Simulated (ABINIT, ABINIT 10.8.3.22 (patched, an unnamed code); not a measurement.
**How the form of the self-energy moves the gap of SiC (F-43m)**

Wanted: the gap of SiC (F-43m) under several approximations, with cost.

Program: ABINIT 10.8.3.22 (patched build). Level of theory: PBE and many-body steps on it, plane waves. Results are calculated unless marked as measured.

**What was measured.**

- Gap 2.4 eV: Tauc optical (indirect) gap of annealed polycrystalline 3C-SiC; UV-VIS spectroscopic ellipsometry, Tauc analysis; film (CVD ultrathin polycrystalline film, annealed, about 5 nm grains) (“On-Demand CMOS-Compatible Fabrication of Ultrathin Self-Aligned SiC Nanowire Arrays”, 2018, pmc:6267454).

- Gap 2.39 eV: band gap at cryogenic temperature; bulk crystal (literature value) (quoted in “Silicon carbide diodes for neutron detection”, 2020, arxiv:2009.14696).

**1. Set-up**

It takes space group F-43m (No. 216, cubic). The conventional cell has a = 4.358 Å, b = 4.358 Å, c = 4.358 Å, α = 90.00°, β = 90.00°, γ = 90.00°. Nearest to Si lie 4 C at 1.89 Å. C has 4 Si at 1.89 Å nearest. Farther neighbours are not listed.

The cell and positions come from the Crystallography Open Database and are kept as given unless a step says otherwise.

**2. Empty states on the mesh, 6×6×6 mesh, 71 bands**

This step: ABINIT 10.8.3.22 (patched build); DFT, PBE, plane waves, norm-conserving pseudopotentials.

The sums over transitions need many empty states on a uniform mesh; this step solves for them.

File run.abi:

```
acell 3*1.0 Angstrom
rprim 
  -0.000000000000 2.179000000000 2.179000000000
  2.179000000000 -0.000000000000 2.179000000000
  2.179000000000 2.179000000000 -0.000000000000
ntypat 2
znucl 14 6
natom 2
typat 1 2
xred 
  0.000000000000 0.000000000000 0.000000000000
  0.250000000000 0.250000000000 0.250000000000
pp_dirpath "pseudos"
pseudos "Si.upf, C.upf"
ecut 37
ngkpt 6 6 6
nshiftk 1
shiftk 0 0 0
kptopt 1
chksymbreak 0
iscf -2
irdden 1
istwfk *1
nband 71
nbdbuf 6
tolwfr 1e-09
nstep 60
prtvol 0
indata_prefix "in"
outdata_prefix "out"
tmpdata_prefix "tmp"
```

The run is started by

```
$ abinit run.abi > log
```

Numbers of over 12 decimals in the logs are rounded to 6 here.

The program printed:

```text
.Version 10.8.3.22 of ABINIT. v10.8.2 released Aug 2026.

 Symmetries : space group F-4 3 m (#216); Bravais cF (face-center cubic)
[... echo of the input left out ...]
== DATASET  1 ==================================================================
-   mpi_nproc: 1, omp_nthreads: -1 (-1 if OMP is not activated)

--- !DatasetInfo
iteration_state: {dtset: 1, }
dimensions: {natom: 2, nkpt: 16, mband: 71, nsppol: 1, nspinor: 1, nspden: 1, mpw: 1524, }
cutoff_energies: {ecut:  37.0, pawecutdg:  -1.0, }
[...]
2.94747    2.94747    3.14715    3.14715    3.14715    3.21951    3.28276    3.28276
   3.28276    3.33728    3.84607    4.08315    4.08315    4.08315    4.09190    4.09190
   4.34115    4.34115    4.34115    4.48353    4.62462    4.62641    4.69445
 prteigrs : prtvol=0 or 1, do not print more k-points.

== END DATASET(S) ==============================================================
================================================================================

 -outvars: echo values of variables after computation  --------
            nband          71
             nkpt          16
          spgroup         216
 [... the other variables as echoed above ...]

 Calculation completed.
```

Wall time 24 s (1 MPI rank of Arm Neoverse V2, shared host); peak memory 0.08 GiB.

Numbers from this step:

- gap: 1.361 eV
- k of the valence top: 0, 0, 0
- k of the conduction bottom: 0.5, 0.5, 0
- least direct gap: 4.553 eV
- k points computed: 16
- lowest point of the top converged band, above the valence top: 102.0770 eV

On this mesh the gap is 1.361 eV.

The density comes from a self-consistent run that is not shown.

**3. Screening, 6×6×6 mesh, 29 bands, screening to 141.5 eV**

The RPA dielectric matrix is built and inverted for each q.

This step: RPA screening on PBE, plane waves, norm-conserving pseudopotentials.

run.abi: that of step 2 with these lines changed.

```diff
@@ -20,10 +20,11 @@
 chksymbreak 0
-iscf -2
-irdden 1
 istwfk *1
-nband 71
-nbdbuf 6
-tolwfr 1e-09
-nstep 60
-prtvol 0
+occopt 1
+irdwfk 1
+optdriver 3
+nband 29
+ecuteps 5.2
+inclvkb 2
+awtr 1
+symchi 1
 indata_prefix "in"
```

The run is started by

```
$ abinit run.abi > log
```

The program printed:

```text
.Version 10.8.3.22 of ABINIT. v10.8.2 released Aug 2026.

 Symmetries : space group F-4 3 m (#216); Bravais cF (face-center cubic)
[... echo of the input left out ...]
== DATASET  1 ==================================================================
-   mpi_nproc: 1, omp_nthreads: -1 (-1 if OMP is not activated)

--- !DatasetInfo
iteration_state: {dtset: 1, }
dimensions: {natom: 2, nkpt: 16, mband: 29, nsppol: 1, nspinor: 1, nspden: 1, mpw: 1524, }
cutoff_energies: {ecut:  37.0, pawecutdg:  -1.0, }
electrons: {nelect:   8.00000000E+00, charge:   0.00000000E+00, occopt:   1.00000000E+00, tsmear:   1.00000000E-02, }

 SCREENING: Calculation of the susceptibility and dielectric matrices

 Based on a program developped by R.W. Godby, V. Olevano, G. Onida, and L. Reining.
 Incorporated in ABINIT by V. Olevano, G.-M. Rignanese, and M. Torrent.
.Using double precision arithmetic ; gwpc =  8

[... cell and pseudopotentials left out ...]
--------------------------------------------------------------------------------

 ==== K-mesh for the wavefunctions ====
 Number of points in the irreducible wedge :    16
[... list of points left out ...]
 Together with 24 symmetry operations and time-reversal symmetry
 yields   216 points in the full Brillouin Zone.

 ==== Q-mesh for the screening function ====
 Number of points in the irreducible wedge :    16
[... list of points left out ...]
 Together with 24 symmetry operations and time-reversal symmetry
 yields   216 points in the full Brillouin Zone.

 setmesh: FFT mesh size selected  =    24x   24x   24
          total number of points  =        13824

 vcoul_init : cutoff-mode = AUXILIARY_FUNCTION
 q-points for optical limit:   1
     1)      0.000010    0.000020    0.000030

- screening: taking advantage of time-reversal symmetry
- Maximum band index for partially occupied states nbvw = 4
- Remaining bands to be divided among processors   nbcw = 25
- Number of bands treated by each node ~25

 Number of electrons calculated from density =    8.0000; Expected =    8.0000
 average of density, n =  0.057292
 r_s =    1.6092
 omega_plasma =   23.0888 [eV]

 calculating chi0 at frequencies [eV] :
  1    0.000000E+00    0.000000E+00
  2    0.000000E+00    2.308880E+01

--------------------------------------------------------------------------------
  q-point number  1        q = ( 0.000000, 0.000000, 0.000000) [r.l.u.]
--------------------------------------------------------------------------------
[... chi0 elements left out ...]
 For q-point:  0.000010 0.000020 0.000030
  dielectric constant =   7.0859
  dielectric constant without local fields =   7.7401

  Average fulfillment of the sum rule on Im[epsilon] for q-point    1 :     60.59  [%]
[... wings left out ...]
  q-point number  2        q = ( 0.166667, 0.000000, 0.000000) [r.l.u.]
--------------------------------------------------------------------------------
[... chi0 elements left out ...]
  Average fulfillment of the sum rule on Im[epsilon] for q-point    2 :     86.33  [%]

 [... 14 further q-points ...]
```

The job ended after 20 s (1 MPI rank; peak memory 0.18 GiB).

This step gave:

| Item | Value |
| --- | --- |
| ε∞ with local fields, on this mesh, along the program's q direction | 7.086 |
| the same without local fields | 7.740 |
| plasma frequency | 23.09 eV |
| plane waves in the screening matrix | 65 |

Local fields lower ε∞ by 8 %.

**4. G0W0, Godby-Needs plasmon pole**

The self-energy is evaluated for the states that the input lists, and the levels follow from it, in one-shot runs by the linearised quasiparticle equation.

This step: G0W0 on PBE, plane waves, norm-conserving pseudopotentials.

run.abi: that of step 3 with these lines changed.

```diff
@@ -23,8 +23,17 @@
 irdwfk 1
-optdriver 3
+optdriver 4
 nband 29
+gwcalctyp 0
+ecutsigx 37
+symsigma 1
+nkptgw 2
+kptgw 
+  0.0000000000 0.0000000000 0.0000000000
+  0.5000000000 0.5000000000 0.0000000000
+bdgw 
+  2 8
+  3 6
 ecuteps 5.2
-inclvkb 2
-awtr 1
-symchi 1
+irdscr 1
+ppmodel 1
 indata_prefix "in"
```

The run is started by

```
$ abinit run.abi > log
```

The program printed:

```text
.Version 10.8.3.22 of ABINIT. v10.8.2 released Aug 2026.

 Symmetries : space group F-4 3 m (#216); Bravais cF (face-center cubic)
[... echo of the input left out ...]
== DATASET  1 ==================================================================
-   mpi_nproc: 1, omp_nthreads: -1 (-1 if OMP is not activated)

--- !DatasetInfo
iteration_state: {dtset: 1, }
dimensions: {natom: 2, nkpt: 16, mband: 29, nsppol: 1, nspinor: 1, nspden: 1, mpw: 1524, }
cutoff_energies: {ecut:  37.0, pawecutdg:  -1.0, }
electrons: {nelect:   8.00000000E+00, charge:   0.00000000E+00, occopt:   1.00000000E+00, tsmear:   1.00000000E-02, }

 SIGMA: Calculation of the GW corrections

 Based on a program developped by R.W. Godby, V. Olevano, G. Onida, and L. Reining.
 Incorporated in ABINIT by V. Olevano, G.-M. Rignanese, and M. Torrent.
.Using double precision arithmetic ; gwpc =  8

[... cell and pseudopotentials left out ...]
--------------------------------------------------------------------------------

 ==== K-mesh for the wavefunctions ====
 Number of points in the irreducible wedge :    16
[... list of points left out ...]
 Together with 24 symmetry operations and time-reversal symmetry
 yields   216 points in the full Brillouin Zone.

 ==== Q-mesh for screening function ====
 Number of points in the irreducible wedge :    16
[... list of points left out ...]
 Together with 24 symmetry operations and time-reversal symmetry
 yields   216 points in the full Brillouin Zone.

 vcoul_init : cutoff-mode = AUXILIARY_FUNCTION
 q-points for optical limit:   1
     1)      0.000010    0.000020    0.000030
 setmesh: FFT mesh size selected  =    32x   32x   32
          total number of points  =        32768

 Number of electrons calculated from density =    8.0000; Expected =    8.0000
 average of density, n =  0.057292
 r_s =    1.6092
 omega_plasma =   23.0888 [eV]

 === KS Band Gaps ===
  >>>> For spin  1
   Minimum direct gap =   4.5530 [eV], located at k-point      :   0.5000  0.5000  0.0000
   Fundamental gap    =   1.3613 [eV], Top of valence bands at :   0.0000  0.0000  0.0000
                                       Bottom of conduction at :   0.5000  0.5000  0.0000
 SIGMA fundamental parameters:
 PLASMON POLE MODEL  1
 number of plane-waves for SigmaX                 1459
 number of plane-waves for SigmaC and W             65
 number of plane-waves for wavefunctions          1459
 number of bands                                    29
 number of independent spin polarizations            1
 number of spinorial components                      1
 number of k-points in IBZ                          16
 number of q-points in IBZ                          16
 number of symmetry operations                      24
 number of k-points in BZ                          216
 number of q-points in BZ                          216
 number of frequencies for dSigma/dE                 9
 frequency step for dSigma/dE [eV]                0.25
 number of omega for Sigma on real axis              0
 max omega for Sigma on real axis  [eV]           0.00
 zcut for avoiding poles [eV]                     0.10

 EPSILON^-1 parameters (SCR file):
 dimension of the eps^-1 matrix on file             65
 dimension of the eps^-1 matrix used                65
 number of plane-waves for wavefunctions          1459
 number of bands                                    29
 number of q-points in IBZ                          16
 number of frequencies                               2
 number of real frequencies                          1
 number of imag frequencies                          1

 matrix elements of self-energy operator (all in [eV])

 Perturbative Calculation

--- !SelfEnergy_ee
iteration_state: {dtset: 1, }
kpoint     : [   0.000,    0.000,    0.000, ]
spin       : 1
KS_gap     :    6.223
QP_gap     :    7.114
Delta_QP_KS:    0.891
data: !SigmaeeData |
     Band     E0 <VxcDFT>   SigX SigC(E0)      Z dSigC/dE  Sig(E)    E-E0       E
        2   6.835 -14.930 -17.579   2.518   0.797  -0.255 -15.035  -0.105   6.730
        3   6.835 -14.930 -17.579   2.518   0.797  -0.255 -15.035  -0.105   6.730
        4   6.835 -14.930 -17.579   2.518   0.797  -0.255 -15.035  -0.105   6.730
        5  13.058 -13.213  -7.543  -4.680   0.794  -0.259 -12.427   0.786  13.844
        6  14.146 -11.327  -5.827  -4.659   0.806  -0.241 -10.649   0.678  14.824
        7  14.146 -11.327  -5.827  -4.659   0.806  -0.241 -10.649   0.678  14.824
        8  14.146 -11.327  -5.827  -4.659   0.806  -0.241 -10.649   0.678  14.824

--- !SelfEnergy_ee
iteration_state: {dtset: 1, }
kpoint     : [   0.500,    0.500,    0.000, ]
spin       : 1
KS_gap     :    4.553
QP_gap     :    5.500
Delta_QP_KS:    0.947
data: !SigmaeeData |
     Band     E0 <VxcDFT>   SigX SigC(E0)      Z dSigC/dE  Sig(E)    E-E0       E
        3   3.643 -13.567 -17.441   3.223   0.786  -0.272 -14.079  -0.511   3.132
        4   3.643 -13.567 -17.441   3.223   0.786  -0.272 -14.079  -0.511   3.132
        5   8.196 -10.505  -6.372  -3.603   0.822  -0.216 -10.069   0.436   8.632
        6  11.168 -10.770  -5.961  -4.031   0.825  -0.212 -10.129   0.641  11.810

== END DATASET(S) ==============================================================
================================================================================

 -outvars: echo values of variables after computation  --------
           etotal      0.0000000000E+00
            nband          29
             nkpt          16
          spgroup         216
 [... the other variables as echoed above ...]

 Calculation completed.
```

Run time: 3.6 s. Hardware: 1 MPI rank; peak memory 0.18 GiB.

This step gave:

```yaml
g0w0_gap_on_the_points_computed: 1.902 eV
starting_gap_on_the_mesh: 1.361 eV
k_of_the_valence_top: 0, 0, 0
k_of_the_conduction_bottom: 0.5, 0.5, 0
z_at_the_valence_top: 0.797
z_at_the_conduction_bottom: 0.822
least_direct_g0w0_gap_on_the_computed_points: 5.5 eV
```

The gap on the mesh goes from 1.36 eV to 1.90 eV, a correction of +0.54 eV.

**5. G0W0, von der Linden-Horsch plasmon pole**

run.abi: that of step 4 with these lines changed.

```diff
@@ -37,3 +37,3 @@
 irdscr 1
-ppmodel 1
+ppmodel 3
 indata_prefix "in"
```

The run is started by

```
$ abinit run.abi > log
```

The program printed:

```text
.Version 10.8.3.22 of ABINIT. v10.8.2 released Aug 2026.

 Symmetries : space group F-4 3 m (#216); Bravais cF (face-center cubic)
[... echo of the input left out ...]
== DATASET  1 ==================================================================
-   mpi_nproc: 1, omp_nthreads: -1 (-1 if OMP is not activated)

--- !DatasetInfo
iteration_state: {dtset: 1, }
dimensions: {natom: 2, nkpt: 16, mband: 29, nsppol: 1, nspinor: 1, nspden: 1, mpw: 1524, }
cutoff_energies: {ecut:  37.0, pawecutdg:  -1.0, }
electrons: {nelect:   8.00000000E+00, charge:   0.00000000E+00, occopt:   1.00000000E+00, tsmear:   1.00000000E-02, }

 SIGMA: Calculation of the GW corrections

 Based on a program developped by R.W. Godby, V. Olevano, G. Onida, and L. Reining.
 Incorporated in ABINIT by V. Olevano, G.-M. Rignanese, and M. Torrent.
.Using double precision arithmetic ; gwpc =  8

[... cell and pseudopotentials left out ...]
--------------------------------------------------------------------------------

 ==== K-mesh for the wavefunctions ====
 Number of points in the irreducible wedge :    16
[... list of points left out ...]
 Together with 24 symmetry operations and time-reversal symmetry
 yields   216 points in the full Brillouin Zone.

 ==== Q-mesh for screening function ====
 Number of points in the irreducible wedge :    16
[... list of points left out ...]
 Together with 24 symmetry operations and time-reversal symmetry
 yields   216 points in the full Brillouin Zone.

 vcoul_init : cutoff-mode = AUXILIARY_FUNCTION
 q-points for optical limit:   1
     1)      0.000010    0.000020    0.000030
 setmesh: FFT mesh size selected  =    32x   32x   32
          total number of points  =        32768

 Number of electrons calculated from density =    8.0000; Expected =    8.0000
[...]
number of omega for Sigma on real axis              0
 max omega for Sigma on real axis  [eV]           0.00
 zcut for avoiding poles [eV]                     0.10

 EPSILON^-1 parameters (SCR file):
 dimension of the eps^-1 matrix on file             65
 dimension of the eps^-1 matrix used                65
 number of plane-waves for wavefunctions          1459
 number of bands                                    29
 number of q-points in IBZ                          16
 number of frequencies                               2
 number of real frequencies                          1
 number of imag frequencies                          1

 matrix elements of self-energy operator (all in [eV])

 Perturbative Calculation

--- !SelfEnergy_ee
iteration_state: {dtset: 1, }
kpoint     : [   0.000,    0.000,    0.000, ]
spin       : 1
KS_gap     :    6.223
QP_gap     :    7.202
Delta_QP_KS:    0.979
data: !SigmaeeData |
     Band     E0 <VxcDFT>   SigX SigC(E0)      Z dSigC/dE  Sig(E)    E-E0       E
        2   6.835 -14.930 -17.579   2.326   0.824  -0.214 -15.196  -0.267   6.568
        3   6.835 -14.930 -17.579   2.326   0.824  -0.214 -15.196  -0.267   6.568
        4   6.835 -14.930 -17.579   2.326   0.824  -0.214 -15.196  -0.267   6.568
[...]
--- !SelfEnergy_ee
iteration_state: {dtset: 1, }
kpoint     : [   0.500,    0.500,    0.000, ]
spin       : 1
KS_gap     :    4.553
QP_gap     :    5.535
Delta_QP_KS:    0.982
data: !SigmaeeData |
     Band     E0 <VxcDFT>   SigX SigC(E0)      Z dSigC/dE  Sig(E)    E-E0       E
[...]
5   8.196 -10.505  -6.372  -3.895   0.848  -0.180 -10.303   0.202   8.398
        6  11.168 -10.770  -5.961  -4.303   0.849  -0.177 -10.340   0.430  11.598

== END DATASET(S) ==============================================================
================================================================================

 -outvars: echo values of variables after computation  --------
           etotal      0.0000000000E+00
            nband          29
             nkpt          16
          spgroup         216
 [... the other variables as echoed above ...]

 Calculation completed.
```

Wall time 2.8 s (1 MPI rank); peak memory 0.18 GiB.

This step gave:

| Quantity | Value |
| --- | --- |
| G0W0 gap on the points computed | 1.83 eV |
| starting gap on the mesh | 1.361 eV |
| k of the valence top | 0, 0, 0 |
| k of the conduction bottom | 0.5, 0.5, 0 |
| Z at the valence top | 0.824 |
| Z at the conduction bottom | 0.848 |
| least direct G0W0 gap on the computed points | 5.534 eV |

Against G0W0 in ABINIT (6×6×6 mesh, 29 bands, screening to 141.5 eV, Godby-Needs plasmon pole), the gap moves by −0.072 eV.

**6. G0W0, Hybertsen-Louie plasmon pole**

run.abi: that of step 5 with these lines changed.

```diff
@@ -37,3 +37,3 @@
 irdscr 1
-ppmodel 3
+ppmodel 2
 indata_prefix "in"
```

The run is started by

```
$ abinit run.abi > log
```

The program printed:

```text
.Version 10.8.3.22 of ABINIT. v10.8.2 released Aug 2026.

 Symmetries : space group F-4 3 m (#216); Bravais cF (face-center cubic)
[... echo of the input left out ...]
== DATASET  1 ==================================================================
-   mpi_nproc: 1, omp_nthreads: -1 (-1 if OMP is not activated)

--- !DatasetInfo
iteration_state: {dtset: 1, }
dimensions: {natom: 2, nkpt: 16, mband: 29, nsppol: 1, nspinor: 1, nspden: 1, mpw: 1524, }
cutoff_energies: {ecut:  37.0, pawecutdg:  -1.0, }
[...]
Band     E0 <VxcDFT>   SigX SigC(E0)      Z dSigC/dE  Sig(E)    E-E0       E
[...]
5   8.196 -10.505  -6.372  -3.811   0.841  -0.189 -10.234   0.271   8.467
        6  11.168 -10.770  -5.961  -4.211   0.843  -0.187 -10.266   0.504  11.673

== END DATASET(S) ==============================================================
================================================================================

 -outvars: echo values of variables after computation  --------
           etotal      0.0000000000E+00
            nband          29
             nkpt          16
          spgroup         216
 [... the other variables as echoed above ...]

 Calculation completed.
```

Run time: 3.9 s. Hardware: 1 MPI rank; peak memory 0.18 GiB.

Numbers from this step:

```yaml
g0w0_gap_on_the_points_computed: 1.863 eV
starting_gap_on_the_mesh: 1.361 eV
k_of_the_valence_top: 0, 0, 0
k_of_the_conduction_bottom: 0.5, 0.5, 0
least_direct_g0w0_gap_on_the_computed_points: 5.542 eV
```

Against G0W0 in ABINIT (6×6×6 mesh, 29 bands, screening to 141.5 eV, Godby-Needs plasmon pole), the gap moves by −0.039 eV.

[end of part 1 of 2]

[Paths, hosts, dates, memory and timing lines, banners, echoed tables and standing remarks are left out of the program output.]

[Logs are printed without paths, hosts, clocks, repeated set-up lines and the standing remarks that a program may print on its own settings, such as how far it seeks lower states.]

[Runs of the session that timed out or met a known fault of the program may be left out.]

[Hosts, paths, dates, database ids (printed as entryN), source tags and the programs' standing remarks are cut or masked in the printed files.]

[G0W0 gaps are taken among the corrected bands and points alone; a level outside them can change the order at an edge.]

[Where the unnamed code stands beside ABINIT at settings called matched, ABINIT's density can come from a denser mesh and the files from another edition; pairs whose starting gaps differed by over 0.03 eV were left out, so agreement reads better than it is.]
